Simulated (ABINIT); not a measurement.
# Quasiparticle gap of MgH2O2 (C2) in ABINIT, part 3 of 3

How does a plane-wave GW calculation on MgH2O2 (C2) run from the first input to the gap?

ABINIT 10.8.3; LDA and many-body steps on it, plane waves. Known limits of the many-body steps: not at the basis limit; coarse k mesh.

So far. Step 3 (Bands along the symmetry lines): The gap is 3.968 eV, as in the run before at this level. Step 4 (Empty states on the mesh, 4×4×2 mesh, 69 bands): On this mesh the gap is 3.968 eV.

**5. Screening, 4×4×2 mesh, 63 bands, screening to 130.6 eV**

The RPA dielectric matrix is built and inverted for each q.

This step: RPA screening on LDA, plane waves, norm-conserving pseudopotentials.

File run.abi:

```
acell 3*1.0 Angstrom
rprim 
  2.757685000000 -1.585117000000 0.000000000000
  2.757685000000 1.585117000000 0.000000000000
  -0.421957000000 0.000000000000 4.872083000000
ntypat 3
znucl 12 1 8
natom 5
typat 1 2 2 3 3
xred 
  0.969525000000 0.030475000000 -0.000000000000
  0.192992000000 0.412424000000 0.592471000000
  0.587576000000 0.807008000000 0.407529000000
  0.283862000000 0.341340000000 0.784642000000
  0.658660000000 0.716138000000 0.215358000000
pp_dirpath "pseudos"
pseudos "Mg.upf, H.upf, O.upf"
ecut 38
ngkpt 4 4 2
nshiftk 1
shiftk 0 0 0
kptopt 1
chksymbreak 0
istwfk *1
occopt 1
irdwfk 1
optdriver 3
nband 63
ecuteps 4.8
inclvkb 2
awtr 1
symchi 1
indata_prefix "in"
outdata_prefix "out"
tmpdata_prefix "tmp"
```

On the command line:

```
> OMP_NUM_THREADS=1 mpirun -n 8 abinit run.abi > log
```

Numbers of over 12 decimals in the logs are rounded to 6 here.

The log of the run:

```text
.Version 10.8.3 of ABINIT. v10.8.2 released Aug 2026.

 Symmetries : space group C2 (#  5); Bravais mC (1-face-center monocl.)
[... echo of the input left out ...]
== DATASET  1 ==================================================================
-   mpi_nproc: 8, omp_nthreads: 1 (-1 if OMP is not activated)

--- !DatasetInfo
iteration_state: {dtset: 1, }
dimensions: {natom: 5, nkpt: 14, mband: 63, nsppol: 1, nspinor: 1, nspden: 1, mpw: 3246, }
cutoff_energies: {ecut:  38.0, pawecutdg:  -1.0, }
electrons: {nelect:   2.40000000E+01, charge:   0.00000000E+00, occopt:   1.00000000E+00, tsmear:   1.00000000E-02, }

 SCREENING: Calculation of the susceptibility and dielectric matrices

 Based on a program developped by R.W. Godby, V. Olevano, G. Onida, and L. Reining.
 Incorporated in ABINIT by V. Olevano, G.-M. Rignanese, and M. Torrent.
.Using double precision arithmetic ; gwpc =  8

[... cell and pseudopotentials left out ...]
--------------------------------------------------------------------------------

 ==== K-mesh for the wavefunctions ====
 Number of points in the irreducible wedge :    14
[... list of points left out ...]
 Together with  2 symmetry operations and time-reversal symmetry
 yields    32 points in the full Brillouin Zone.

 ==== Q-mesh for the screening function ====
 Number of points in the irreducible wedge :    14
[... list of points left out ...]
 Together with  2 symmetry operations and time-reversal symmetry
 yields    32 points in the full Brillouin Zone.

 setmesh: FFT mesh size selected  =    24x   24x   36
          total number of points  =        20736

 vcoul_init : cutoff-mode = AUXILIARY_FUNCTION
 q-points for optical limit:   1
     1)      0.000010    0.000020    0.000030

- screening: taking advantage of time-reversal symmetry
- Maximum band index for partially occupied states nbvw = 12
- Remaining bands to be divided among processors   nbcw = 51
- Number of bands treated by each node ~6

 Number of electrons calculated from density =   24.0000; Expected =   24.0000
 average of density, n =  0.083496
 r_s =    1.4193
 omega_plasma =   27.8732 [eV]

 calculating chi0 at frequencies [eV] :
  1    0.000000E+00    0.000000E+00
  2    0.000000E+00    2.787325E+01

--------------------------------------------------------------------------------
  q-point number  1        q = ( 0.000000, 0.000000, 0.000000) [r.l.u.]
--------------------------------------------------------------------------------
[... chi0 elements left out ...]
 For q-point:  0.000010 0.000020 0.000030
  dielectric constant =   2.6016
  dielectric constant without local fields =   2.8189

  Average fulfillment of the sum rule on Im[epsilon] for q-point    1 :     48.44  [%]
[... wings left out ...]
  q-point number  2        q = ( 0.250000, 0.000000, 0.000000) [r.l.u.]
--------------------------------------------------------------------------------
[... chi0 elements left out ...]
  Average fulfillment of the sum rule on Im[epsilon] for q-point    2 :     57.61  [%]

 [... 12 further q-points ...]
```

The job ended after 14 s (8 MPI ranks of Arm Neoverse V1, shared host; peak memory 1.4 GiB).

Numbers from this step:

- ε∞ with local fields, on this mesh, along the program's q direction: 2.602
- the same without local fields: 2.819
- plasma frequency: 27.87 eV
- plane waves in the screening matrix: 137

Local fields lower ε∞ by 8 %. On a Γ-centred mesh this coarse the value itself is usually too large, while a short band sum pulls it down.

**6. Self-energy, 4×4×2 mesh, 63 bands, screening to 130.6 eV**

The self-energy is evaluated for the states that the input lists, and the levels follow from it, in one-shot runs by the linearised quasiparticle equation.

This step: G0W0 on LDA, plane waves, norm-conserving pseudopotentials.

run.abi, as its differences from that of step 5:

```diff
@@ -26,8 +26,15 @@
 irdwfk 1
-optdriver 3
+optdriver 4
 nband 63
+gwcalctyp 0
+ecutsigx 38
+symsigma 1
+nkptgw 1
+kptgw 
+  0.0000000000 0.0000000000 0.0000000000
+bdgw 
+  11 14
 ecuteps 4.8
-inclvkb 2
-awtr 1
-symchi 1
+irdscr 1
+ppmodel 1
 indata_prefix "in"
```

The log of the run:

```text
.Version 10.8.3 of ABINIT. v10.8.2 released Aug 2026.

 Symmetries : space group C2 (#  5); Bravais mC (1-face-center monocl.)
[... echo of the input left out ...]
== DATASET  1 ==================================================================
-   mpi_nproc: 8, omp_nthreads: 1 (-1 if OMP is not activated)

--- !DatasetInfo
iteration_state: {dtset: 1, }
dimensions: {natom: 5, nkpt: 14, mband: 63, nsppol: 1, nspinor: 1, nspden: 1, mpw: 3246, }
cutoff_energies: {ecut:  38.0, pawecutdg:  -1.0, }
electrons: {nelect:   2.40000000E+01, charge:   0.00000000E+00, occopt:   1.00000000E+00, tsmear:   1.00000000E-02, }

 SIGMA: Calculation of the GW corrections

 Based on a program developped by R.W. Godby, V. Olevano, G. Onida, and L. Reining.
 Incorporated in ABINIT by V. Olevano, G.-M. Rignanese, and M. Torrent.
.Using double precision arithmetic ; gwpc =  8

[... cell and pseudopotentials left out ...]
--------------------------------------------------------------------------------

 ==== K-mesh for the wavefunctions ====
 Number of points in the irreducible wedge :    14
[... list of points left out ...]
 Together with  2 symmetry operations and time-reversal symmetry
 yields    32 points in the full Brillouin Zone.

 ==== Q-mesh for screening function ====
 Number of points in the irreducible wedge :    14
[... list of points left out ...]
 Together with  2 symmetry operations and time-reversal symmetry
 yields    32 points in the full Brillouin Zone.

 vcoul_init : cutoff-mode = AUXILIARY_FUNCTION
 q-points for optical limit:   1
     1)      0.000010    0.000020    0.000030
 setmesh: FFT mesh size selected  =    36x   36x   54
          total number of points  =        69984

 Number of electrons calculated from density =   24.0000; Expected =   24.0000
 average of density, n =  0.083496
 r_s =    1.4193
 omega_plasma =   27.8732 [eV]

 === KS Band Gaps ===
  >>>> For spin  1
   Minimum direct gap =   3.9678 [eV], located at k-point      :   0.0000  0.0000  0.0000
   Fundamental gap    =   3.9678 [eV], Top of valence bands at :   0.0000  0.0000  0.0000
                                       Bottom of conduction at :   0.0000  0.0000  0.0000
 SIGMA fundamental parameters:
 PLASMON POLE MODEL  1
 number of plane-waves for SigmaX                 3215
 number of plane-waves for SigmaC and W            137
 number of plane-waves for wavefunctions          3215
 number of bands                                    63
 number of independent spin polarizations            1
 number of spinorial components                      1
 number of k-points in IBZ                          14
 number of q-points in IBZ                          14
 number of symmetry operations                       2
 number of k-points in BZ                           32
 number of q-points in BZ                           32
 number of frequencies for dSigma/dE                 9
 frequency step for dSigma/dE [eV]                0.25
 number of omega for Sigma on real axis              0
 max omega for Sigma on real axis  [eV]           0.00
 zcut for avoiding poles [eV]                     0.10

 EPSILON^-1 parameters (SCR file):
 dimension of the eps^-1 matrix on file            137
 dimension of the eps^-1 matrix used               137
 number of plane-waves for wavefunctions          3215
 number of bands                                    63
 number of q-points in IBZ                          14
 number of frequencies                               2
 number of real frequencies                          1
 number of imag frequencies                          1

 matrix elements of self-energy operator (all in [eV])

 Perturbative Calculation

--- !SelfEnergy_ee
iteration_state: {dtset: 1, }
kpoint     : [   0.000,    0.000,    0.000, ]
spin       : 1
KS_gap     :    3.968
QP_gap     :    6.875
Delta_QP_KS:    2.907
data: !SigmaeeData |
     Band     E0 <VxcDFT>   SigX SigC(E0)      Z dSigC/dE  Sig(E)    E-E0       E
       11   0.244 -19.618 -25.623   4.340   0.805  -0.242 -20.959  -1.340  -1.096
       12   0.279 -19.664 -25.588   4.295   0.805  -0.242 -20.976  -1.312  -1.033
       13   4.247 -11.595  -6.750  -2.995   0.863  -0.159  -9.999   1.596   5.843
       14   8.714  -9.711  -4.378  -3.343   0.871  -0.148  -7.978   1.733  10.447

== END DATASET(S) ==============================================================
================================================================================

 -outvars: echo values of variables after computation  --------
           etotal      0.0000000000E+00
            nband          63
             nkpt          14
          spgroup           5
 [... the other variables as echoed above ...]

 Calculation completed.
```

The job ended after 2.9 s (8 MPI ranks; peak memory 0.14 GiB).

This step gave:

* G0W0 gap on the points computed: 6.876 eV
* starting gap on the mesh: 3.968 eV
* k of the valence top: 0, 0, 0
* k of the conduction bottom: 0, 0, 0
* Z at the valence top: 0.805
* Z at the conduction bottom: 0.863
* least direct G0W0 gap on the computed points: 6.876 eV

The gap on the mesh goes from 3.97 eV to 6.88 eV, a correction of +2.91 eV.

Limits: finite bands, cutoff and mesh; coarse k mesh. v1 is the top filled band, c1 the lowest empty one. Levels before and after the correction, in eV, zero at the valence-band top of each column:

|  | conduction bottom | valence top |
| --- | --- | --- |
| Kohn-Sham | 3.97 | 0.00 |
| G0W0 | 6.88 | 0.00 |

|  | level | energy (eV) |
| --- | --- | --- |
| Kohn-Sham | Γ v2 | -0.035 |
| Kohn-Sham | Γ v1 | 0.000 |
| Kohn-Sham | Γ c1 | 3.968 |
| Kohn-Sham | Γ c2 | 8.435 |
| G0W0 | Γ v2 | -0.063 |
| G0W0 | Γ v1 | 0.000 |
| G0W0 | Γ c1 | 6.876 |
| G0W0 | Γ c2 | 11.480 |

**7. Where the time went**

Times are wall times on 8 MPI ranks of Arm Neoverse V1, shared host, good to a factor of about two.

| step | time | share | memory (GiB) |
| --- | --- | --- | --- |
| ground state | 23 s | 37 % | 0.62 |
| bands along the symmetry lines | 12 s | 18 % | 0.54 |
| empty states on the mesh | 11 s | 17 % | 0.53 |
| screening | 14 s | 22 % | 1.4 |
| self-energy | 2.9 s | 5 % | 0.14 |

**8. Summary of results**

* LDA gap: 3.97 eV, direct
* G0W0 gap on the mesh: 6.88 eV
* GW settings: 4×4×2 mesh, 63 bands, screening to 130.6 eV, Godby-Needs plasmon pole
* known limits: not at the basis limit; coarse k mesh

**Reading.** G0W0 moves the gap on the mesh from 3.97 eV to 6.88 eV (+2.91 eV), with Z of 0.81 and 0.86 at the edges. Local fields lower the RPA ε∞ on this mesh from 2.82 to 2.60; a Γ-centred mesh this coarse tends to raise both, most where the direct gap is narrow, while a short band sum lowers them. Only 1 of the mesh's irreducible points was corrected, so a valley elsewhere could overtake. The dearest step here is «ground state». Bands and cutoff are finite, so the gap is not at the basis limit. The miss can reach some tenths of an eV and take either sign; the mesh is an error of its own. In the G0W0 run levels were corrected at 1 k point alone, so a gap called «on the mesh» is the least over those, and an edge elsewhere would be missed. The 4×4×2 mesh is coarse for this cell, which bears on the long-range parts of exchange and screening.

[Paths, hosts, dates, memory and timing lines, banners, echoed tables and standing remarks are left out of the program output.]

[Logs are printed without paths, hosts, clocks, repeated set-up lines and the standing remarks that a program may print on its own settings, such as how far it seeks lower states.]

[Runs of the session that timed out or met a known fault of the program may be left out.]

[Hosts, paths, dates, database ids (printed as entryN), source tags and the programs' standing remarks are cut or masked in the printed files.]

[G0W0 gaps are taken among the corrected bands and points alone; a level outside them can change the order at an edge.]

[Where the unnamed code stands beside ABINIT at settings called matched, ABINIT's density can come from a denser mesh and the files from another edition; pairs whose starting gaps differed by over 0.03 eV were left out, so agreement reads better than it is.]
